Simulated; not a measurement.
**The hydrogen interstitial H_i (antibonding, by C) in C (Fd-3m) at charge +1**

Wanted: the geometry of H_i (antibonding, by C) at charge +1 in C (Fd-3m), and the states that it brings. We take a cell of 128 host atoms with 1 H put in.

Method: plane-wave PAW DFT, PBEsol; relaxation and single points of a defect supercell at fixed charge in a uniform background.

### 1. The starting structure

The cell holds 129 atoms: 128 C and 1 H. Its edges and angles: a = 10.052 Å, b = 10.052 Å, c = 10.052 Å, α = 60.0°, β = 60.0°, γ = 60.0°. It derives from C (space group Fd-3m). Nearest the centre at fractional (0.634, 0.455, 0.455): H129 at 0.00 Å, C85 at 1.10 Å, C86 at 1.57 Å, C78 at 1.57 Å, C84 at 1.57 Å, C117 at 1.74 Å, C115 at 1.74 Å, C109 at 1.74 Å. The cell carries charge +1.

Known beforehand: the electronic dielectric constant, 5.87, and the static one, 5.87, from a response run on this crystal (DFPT, PBEsol) at that run's own cell.

The cell's shortest repeat is 10.1 Å.

### 2. Relaxing the atoms, PBEsol

Random displacements of about 0.05 Å break the site symmetry at the start, so that the relaxation can reach a distorted minimum if there is one. Forces are taken at one point at (¼, ¼, ¼). The cell holds 1 electron fewer than the neutral one, with a uniform background that keeps it neutral on the whole.

The input, qp1.relax/input.yaml:

```yaml
crystal:
  lattice:
    - [0.0, 7.107606, 7.107606]
    - [7.107606, 0.0, 7.107606]
    - [7.107606, 7.107606, 0.0]
  atoms:
    - { symbol: C, position: [0.0, 0.0, 0.0] }
    - { symbol: C, position: [0.0625, 0.0625, 0.0625] }
[... 8 atom lines left out ...]
    - { symbol: C, position: [0.0, 0.25, 0.25] }
    - { symbol: C, position: [0.0625, 0.3125, 0.3125] }
    - { symbol: C, position: [0.0, 0.25, 0.5] }
[... 5 atom lines left out ...]
    - { symbol: C, position: [0.0, 0.5, 0.25] }
[... 26 atom lines left out ...]
    - { symbol: C, position: [0.3125, 0.3125, 0.5625] }
[... 1 atom line left out ...]
    - { symbol: C, position: [0.3125, 0.3125, 0.8125] }
[... 3 atom lines left out ...]
    - { symbol: C, position: [0.3125, 0.5625, 0.3125] }
    - { symbol: C, position: [0.25, 0.5, 0.5] }
    - { symbol: C, position: [0.3125, 0.5625, 0.5625] }
    - { symbol: C, position: [0.25, 0.5, 0.75] }
    - { symbol: C, position: [0.3125, 0.5625, 0.8125] }
[... 3 atom lines left out ...]
    - { symbol: C, position: [0.3125, 0.8125, 0.3125] }
    - { symbol: C, position: [0.25, 0.75, 0.5] }
    - { symbol: C, position: [0.3125, 0.8125, 0.5625] }
[... 9 atom lines left out ...]
    - { symbol: C, position: [0.5625, 0.0625, 0.8125] }
[... 3 atom lines left out ...]
    - { symbol: C, position: [0.5625, 0.3125, 0.3125] }
    - { symbol: C, position: [0.5, 0.25, 0.5] }
    - { symbol: C, position: [0.5625, 0.3125, 0.5625] }
    - { symbol: C, position: [0.5, 0.25, 0.75] }
    - { symbol: C, position: [0.5625, 0.3125, 0.8125] }
[... 1 atom line left out ...]
    - { symbol: C, position: [0.5625, 0.5625, 0.0625] }
    - { symbol: C, position: [0.5, 0.5, 0.25] }
    - { symbol: C, position: [0.5625, 0.5625, 0.3125] }
    - { symbol: C, position: [0.5, 0.5, 0.5] }
    - { symbol: C, position: [0.5625, 0.5625, 0.5625] }
    - { symbol: C, position: [0.5, 0.5, 0.75] }
    - { symbol: C, position: [0.5625, 0.5625, 0.8125] }
[... 1 atom line left out ...]
    - { symbol: C, position: [0.5625, 0.8125, 0.0625] }
    - { symbol: C, position: [0.5, 0.75, 0.25] }
    - { symbol: C, position: [0.5625, 0.8125, 0.3125] }
    - { symbol: C, position: [0.5, 0.75, 0.5] }
    - { symbol: C, position: [0.5625, 0.8125, 0.5625] }
[... 7 atom lines left out ...]
    - { symbol: C, position: [0.8125, 0.0625, 0.5625] }
[... 4 atom lines left out ...]
    - { symbol: C, position: [0.75, 0.25, 0.25] }
    - { symbol: C, position: [0.8125, 0.3125, 0.3125] }
    - { symbol: C, position: [0.75, 0.25, 0.5] }
    - { symbol: C, position: [0.8125, 0.3125, 0.5625] }
    - { symbol: C, position: [0.75, 0.25, 0.75] }
[... 2 atom lines left out ...]
    - { symbol: C, position: [0.8125, 0.5625, 0.0625] }
    - { symbol: C, position: [0.75, 0.5, 0.25] }
    - { symbol: C, position: [0.8125, 0.5625, 0.3125] }
    - { symbol: C, position: [0.75, 0.5, 0.5] }
    - { symbol: C, position: [0.8125, 0.5625, 0.5625] }
[... 4 atom lines left out ...]
    - { symbol: C, position: [0.75, 0.75, 0.25] }
[... 5 atom lines left out ...]
    - { symbol: H, position: [0.634029, 0.455324, 0.455324] }
  host:
    repeats: [4, 4, 4]
    atoms:
      - { symbol: C, position: [0.0, 0.0, 0.0] }
      - { symbol: C, position: [0.25, 0.25, 0.25] }
total_charge: 1
basis:
  ecutwfc: 420
  xc_grid: 2
hamiltonian:
  xc: pbesol
kpoints:
  mp_grid: { grid: [1, 1, 1], shift: [0.25, 0.25, 0.25] }
scf:
  occupations: { method: fixed }
  max_iter: 60
output:
  forces: true
  charged_corrections:
    epsilon: 5.87
    static_epsilon: 5.87
    defect_position: [0.634029, 0.455324, 0.455324]
relax:
  f_tol: 0.02
  max_steps: 80
  random_displacement: { amplitude: 0.05, seed: 638 }
checkpoint:
  write: "../qp1.relax.run"
  compress: false
  write_wavefunctions: true
  write_every: 100000
```

Command:

```
$ dft run input.yaml --threads 8 --pin off --max-ram 22609MiB --backend cpu --events-out ev --progress --plain --runs-dir out
```

Numbers of over 12 decimals in the logs are rounded to 6 here.

Output:

```text
[... repeated set-up lines and file paths are left out, and long positions are rounded to six places ...]
Engine: dft, aarch64-unknown-linux-gnu
Pseudopotentials: kind: paw
Pseudopotential: C, paw, valence charge 4, recommended cutoff 420 eV (normal), C.paw
Pseudopotential: H, paw, valence charge 1, recommended cutoff 420 eV (normal), H.paw
Functional definition: PBEsol
  exchange = pbesol_x
  correlation = pbesol_c
Crystal: 129 atoms, lattice volume = 718.125 Å³
Basis set: ecut = 420 eV, 14163 PW (Γ), exchange–correlation on 144×144×144 points (8 copies of the dense FFT grid, shifted against one another)
Bands: 385, of which v1, the nominal top of the filled ones, is band 256 counted from 1 (255 counted from 0)
Symmetry: 1 space group operations
k-points: 1
Non-local potential: C, projectors of the file, l = 0: 2, l = 1: 2, l = 2: 1
Non-local potential: H, projectors of the file, l = 0: 2, l = 1: 1
PAW form: soft (Blöchl's): semilocal exchange-correlation on the pseudo side does not see the compensation charge
PAW frozen core: C, regenerated for the run's functional, and the local potential with it (the file was generated under x = pbe(κ = 0.804, μ = 0.219515), c = pbe(β = 0.066725))
PAW one-centre angular grid: C, 110 points (default); XC on 64 Gauss nodes
PAW one-centre angular grid: H, 110 points (default); XC on 64 Gauss nodes
Initial density: superposition of atomic densities (neutral atoms scaled as one to the charged cell's electrons: chi_scale 0, normalization atom), corrected by the library's trained network
Initial wavefunctions: pseudopotential atomic-orbital guess
Functional: x = pbesol(κ = 0.804, μ = 0.123457), c = pbesol(β = 0.046)
SCF iter   1: F=—  HF=-31587.095934 eV  |F-HF|=—  |Δ(HF+E_count)|=         —  Δρ=6.56e-3  dr2=4.54e-1  ethr=1.77e-3  ⟨swp⟩=5.0  Hψ=1304  notcnv=0  defer=124
preconditioner: auto → Resta (q_TF=auto, 2.579 Å⁻¹)  ε∞=4.4  [insulator: Δε(μ)=2.261 eV  Ē_g=17.071 eV  n_scr=180 (ndim 8)  ℏωp=31.4 eV  f_vac=0.000  ε∞_Penn≈4.4]
SCF iter   2: F=—  HF=-31587.001626 eV  |F-HF|=—  |Δ(HF+E_count)|=   9.43e-2  Δρ=3.47e-3  dr2=8.80e-2  ethr=8.87e-5  ⟨swp⟩=4.0  Hψ=551  notcnv=0  defer=127
SCF iter   3: F=—  HF=-31586.979482 eV  |F-HF|=—  |Δ(HF+E_count)|=   2.21e-2  Δρ=7.65e-4  dr2=2.95e-3  ethr=1.72e-5  ⟨swp⟩=3.0  Hψ=521  notcnv=0  defer=127
SCF iter   4: F=—  HF=-31586.978414 eV  |F-HF|=—  |Δ(HF+E_count)|=   1.07e-3  Δρ=1.52e-4  dr2=1.20e-4  ethr=5.76e-7  ⟨swp⟩=2.0  Hψ=642  notcnv=0  defer=127
iter 5 did not close the SCF: its close was put off for the readings that it lacked (scf_convergence_deferred on its scf_iter line)
SCF iter   5: F=-31586.978433 eV  HF=-31586.978431 eV  |F-HF|=1.81e-6  |Δ(HF+E_count)|=   1.75e-5  Δρ=4.56e-5  dr2=8.50e-6  ethr=2.34e-8  ⟨swp⟩=2.0  Hψ=517  notcnv=0  defer=127
SCF iter   6: F=-31586.978435 eV  HF=-31586.978435 eV  |F-HF|=8.83e-8  |Δ(HF+E_count)|=   3.60e-6  Δρ=7.91e-6  dr2=3.35e-7  ethr=1.66e-9  ⟨swp⟩=2.0  Hψ=913  notcnv=0
SCF 1 converged in 6 iterations: F = -31586.978435 eV  dr2 = 3.35e-7
  greatest PAW one-centre occupation: 0.654 electrons in one spin orbital (limit 2), on the C atom at site 2 (counted from 0), in its partial waves of l = 0
relax step   1: F+E_penalty+E_count = -31586.97843487 eV  Δ(F+E_penalty+E_count) = +0.000e0 eV  max|allowed force component| = 3.591e0 eV/Å  Δτ_max = 0.0000 Å  (6 SCF iters, dr2 threshold 1.00e-5 eV, accepted)
[... the SCF cycles and remarks between the steps are left out from here to the last step ...]
relax step   2: F+E_penalty+E_count = -31592.99900828 eV  Δ(F+E_penalty+E_count) = -6.021e0 eV  max|allowed force component| = 1.996e0 eV/Å  Δτ_max = 0.0711 Å  (5 SCF iters, dr2 threshold 1.00e-4 eV, accepted)
relax step   3: F+E_penalty+E_count = -31594.40750056 eV  Δ(F+E_penalty+E_count) = -1.408e0 eV  max|allowed force component| = 8.632e-1 eV/Å  Δτ_max = 0.2000 Å  (5 SCF iters, dr2 threshold 1.00e-4 eV, accepted)
relax step   4: F+E_penalty+E_count = -31594.71293342 eV  Δ(F+E_penalty+E_count) = -3.054e-1 eV  max|allowed force component| = 1.097e0 eV/Å  Δτ_max = 0.2000 Å  (4 SCF iters, dr2 threshold 1.00e-4 eV, accepted)
relax step   5: F+E_penalty+E_count = -31594.67434753 eV  Δ(F+E_penalty+E_count) = +3.859e-2 eV  max|allowed force component| = 2.957e0 eV/Å  Δτ_max = 0.1932 Å  (5 SCF iters, dr2 threshold 1.00e-4 eV, rejected (line search))
relax step   6: F+E_penalty+E_count = -31594.82224265 eV  Δ(F+E_penalty+E_count) = -1.093e-1 eV  max|allowed force component| = 3.346e-1 eV/Å  Δτ_max = 0.0966 Å  (6 SCF iters, accepted)
relax step   7: F+E_penalty+E_count = -31594.85697927 eV  Δ(F+E_penalty+E_count) = -3.474e-2 eV  max|allowed force component| = 4.355e-1 eV/Å  Δτ_max = 0.1000 Å  (5 SCF iters, dr2 threshold 1.04e-5 eV, accepted)
relax step   8: F+E_penalty+E_count = -31594.85565139 eV  Δ(F+E_penalty+E_count) = +1.328e-3 eV  max|allowed force component| = 7.941e-1 eV/Å  Δτ_max = 0.1012 Å  (4 SCF iters, dr2 threshold 1.77e-5 eV, rejected (line search))
relax step   9: F+E_penalty+E_count = -31594.87235690 eV  Δ(F+E_penalty+E_count) = -1.538e-2 eV  max|allowed force component| = 1.044e-1 eV/Å  Δτ_max = 0.0506 Å  (6 SCF iters, accepted)
relax step  10: F+E_penalty+E_count = -31594.87614285 eV  Δ(F+E_penalty+E_count) = -3.786e-3 eV  max|allowed force component| = 3.904e-2 eV/Å  Δτ_max = 0.0750 Å  (5 SCF iters, dr2 threshold 6.81e-7 eV, accepted)
relax step  11: F+E_penalty+E_count = -31594.87710826 eV  Δ(F+E_penalty+E_count) = -9.654e-4 eV  max|allowed force component| = 5.144e-2 eV/Å  Δτ_max = 0.0652 Å  (5 SCF iters, accepted)
relax step  12: F+E_penalty+E_count = -31594.87781121 eV  Δ(F+E_penalty+E_count) = -7.030e-4 eV  max|allowed force component| = 9.212e-2 eV/Å  Δτ_max = 0.0797 Å  (5 SCF iters, accepted)
relax step  13: F+E_penalty+E_count = -31594.88091784 eV  Δ(F+E_penalty+E_count) = -3.107e-3 eV  max|allowed force component| = 2.660e-2 eV/Å  Δτ_max = 0.0977 Å  (4 SCF iters, dr2 threshold 8.49e-6 eV, accepted)
SCF iter   1: F=—  HF=-31594.882157 eV  |F-HF|=—  |Δ(HF+E_count)|=         —  Δρ=5.39e-4  dr2=8.59e-4  ethr=1.46e-6  ⟨swp⟩=5.0  Hψ=728  notcnv=0  defer=127
SCF iter   2: F=—  HF=-31594.882029 eV  |F-HF|=—  |Δ(HF+E_count)|=   1.28e-4  Δρ=2.91e-4  dr2=2.34e-4  ethr=1.68e-7  ⟨swp⟩=2.0  Hψ=394  notcnv=0  defer=126
SCF iter   3: F=—  HF=-31594.882045 eV  |F-HF|=—  |Δ(HF+E_count)|=   1.65e-5  Δρ=2.54e-5  dr2=3.76e-6  ethr=4.57e-8  ⟨swp⟩=2.0  Hψ=512  notcnv=0  defer=123
SCF iter   4: F=—  HF=-31594.881208 eV  |F-HF|=—  |Δ(HF+E_count)|=   8.37e-4  Δρ=6.16e-6  dr2=1.43e-7  ethr=7.35e-10  ⟨swp⟩=2.0  Hψ=519  notcnv=0  defer=122
SCF iter   5: F=-31594.881208 eV  HF=-31594.881208 eV  |F-HF|=4.41e-9  |Δ(HF+E_count)|=   2.30e-8  Δρ=1.41e-6  dr2=1.10e-8  ethr=1.95e-11  ⟨swp⟩=4.0  Hψ=902  notcnv=0
SCF 14 converged in 5 iterations: F = -31594.881208 eV  dr2 = 1.10e-8
relax step  14: F+E_penalty+E_count = -31594.88120787 eV  Δ(F+E_penalty+E_count) = -2.900e-4 eV  max|allowed force component| = 9.646e-3 eV/Å  Δτ_max = 0.0257 Å  (5 SCF iters, accepted)
NSCF: frozen V_eff on 1 k-points
the band table was solved once a step of the walk had ended and its energy, with any forces and stress, was formed, with the checks that follow a solve (1741 applications of the Hamiltonian). They found nothing against the state; [...]
SCF converged after 5 iterations
Free energy (F): -31594.881208 eV
Harris-Foulkes:  -31594.881208 eV  (|F-HF|=4.41e-9)
Internal energy: -31594.881208 eV  (E = F + TS)
E sigma→0 (E₀):  -31594.881208 eV
Fermi energy:    13.314918 eV
--- Per-component energies (eV) ---
  E_band       = 2269.373616
  E_kinetic    = 11838.757160
  E_local      = -7755.213580  (includes V_loc(G=0)·N_el)
  E_nonlocal   = 3421.919478
  E_hartree    = 1681.613415
  E_xc         = -6201.721190
  E_vxc        = -7723.086378  (∫ρ·V_xc dr)
  E_paw        = -12209.037991  (= ΣΔE_a)
  E_vpaw       = -876.229765  (= ΣTr[D̂ρ^β])
  E_aug_tail   = -0.000207  (compensation charges beyond the density's cutoff)
  E_ewald      = -22373.899157
  E_core_change = 2.700865  (= ΣΔE_core)
  E_smearing   = -0.000000  (= −TS)
  E_closure    = -0.000000  (closes the sum)
  E_deformation_potential = 21.845256  (in the stress; not in F)
  Σ components = -31594.881208   (vs F -31594.881208, Δ=0.00e0)
--- Forces (eV/Å), atoms counted from 1 ---
  atom   1  C      0.00022329    -0.00470478    -0.00523785
  atom   2  C     -0.00043886     0.00467351     0.00560073
  [... 75 atoms left out ...]
  atom  78  C     -0.00450775    -0.00092463     0.00355206
  [... 5 atoms left out ...]
  atom  84  C     -0.00740060    -0.00113108     0.00095297
  atom  85  C      0.00124953    -0.00123746     0.00225737
  atom  86  C     -0.00091923     0.00148078     0.00265318
  [... 22 atoms left out ...]
  atom 109  C      0.00139337    -0.00462448    -0.00553827
  atom 110  C     -0.00333451     0.00587421     0.00697735
  [... 4 atoms left out ...]
  atom 115  C      0.00398061    -0.00091222    -0.00790516
  atom 116  C     -0.00344659     0.00142030     0.00491612
  atom 117  C      0.00876980    -0.00085256    -0.00418986
  [... 11 atoms left out ...]
  atom 129  H      0.00223205    -0.00268234    -0.00151260
  max |Σ_I F_I| component: 6.58e-6 eV/Å
--- Charged-cell corrections in eV (Makov–Payne, q = +1.000 e, ε = 5.870) ---
  F (periodic)     = -31594.881208  (uncorrected; the corrections below are reported, never added to it)
  E_corr1          = +0.395600  (monopole, q²α_M/2εL)
  F Makov-Payne    = -31594.485608  (F + E_corr1; no measured alignment; for a localised charge, not one spread in a band: unchecked)
  no potential alignment in this run, which stands beside a crystal: run the host's input off dft write-host-input, and read the two finished runs by dft place-levels (neither reads a slab, a wire or a sheet, whose cell leaves a vacuum)
--- Band table (eV) ---
  k-point 0: bands = ["-8.1821", "-7.3511", "-6.8991", "-6.6077", [... 377 left out ...] "24.4314", "24.4540", "24.5116", "24.5429"]
--- Relaxed structure (14 steps of the walk, 12 accepted, 0 SCFs on fresh bases) ---
  F+E_penalty+E_count = -31594.88120787 eV   max|allowed force component| = 9.646e-3 eV/Å
  atoms:
    - { symbol: C, position: [0.001275, -0.000233, -0.001245] }
    - { symbol: C, position: [0.063796, 0.062306, 0.061305] }
    [... 75 atoms left out ...]
    - { symbol: C, position: [0.562179, 0.306335, 0.560625] }
    [... 5 atoms left out ...]
    - { symbol: C, position: [0.562882, 0.562350, 0.307751] }
    - { symbol: C, position: [0.491575, 0.493251, 0.489640] }
    - { symbol: C, position: [0.570268, 0.572003, 0.570456] }
    [... 22 atoms left out ...]
    - { symbol: C, position: [0.751235, 0.249397, 0.497983] }
    - { symbol: C, position: [0.814169, 0.312346, 0.562084] }
    [... 4 atoms left out ...]
    - { symbol: C, position: [0.750970, 0.499242, 0.249512] }
    - { symbol: C, position: [0.813831, 0.563253, 0.311546] }
    - { symbol: C, position: [0.757294, 0.501374, 0.499443] }
    [... 11 atoms left out ...]
    - { symbol: H, position: [0.594143, 0.470019, 0.529486] }
```

Wall time 3.5 min (8 threads of Arm Neoverse V2, shared host); peak memory 1.9 GiB.

Step by step:

```tsv
step	energy less that of the first step (eV)	largest force component (eV/Å)
1	0.0000	3.5912
2	-6.0206	1.9964
3	-7.4291	0.8632
4	-7.7345	1.0965
5	-7.6959	2.9568
6	-7.8438	0.3346
7	-7.8785	0.4355
8	-7.8772	0.7941
9	-7.8939	0.1044
10	-7.8977	0.0390
11	-7.8987	0.0514
12	-7.8994	0.0921
13	-7.9025	0.0266
14	-7.9028	0.0096
```

Relaxation steps 5, 8 were tried and not accepted.

The atoms that moved most (Å, from the sites as typed, ahead of the random displacement, the mean shift of all atoms taken out):

```tsv
atom	dx	dy	dz	length
H129	0.637	0.241	-0.185	0.706
C85	-0.116	-0.136	-0.114	0.212
C86	0.129	0.109	0.117	0.206
C78	-0.052	-0.018	-0.052	0.076
C117	0.011	0.045	0.055	0.073
C77	-0.037	-0.018	-0.030	0.050
C118	0.011	0.030	0.033	0.046
C84	-0.030	-0.033	-0.005	0.045
```

The largest force component ends at 0.0096 eV/Å, within the tolerance of 0.02 eV/Å. The energy fell by 7.90 eV, counted from the randomly displaced start.

Neighbours of H129 at the end:

```tsv
atom	distance (Å)
C86	1.164
C85	1.165
C117	1.675
C78	1.680
C110	2.052
C109	2.052
C84	2.066
C87	2.072
```

Among the atoms that came to bonding distance: C86–H129 1.16 Å (from 1.57).

(Part 1 of 2 ends here.)

[Logs are printed without paths, hosts, clocks, repeated set-up lines and the standing remarks that a program may print on its own settings, such as how far it seeks lower states.]

[Hosts, paths, dates, database ids (printed as entryN), source tags and the programs' standing remarks are cut or masked in the printed files.]

[A defect's name tells the site on which it was built; relaxed atoms can leave that site.]

[For some hosts the program warned that the k-mesh of the response run may be too coarse for force constants and the static dielectric constant; such warnings are not shown here.]
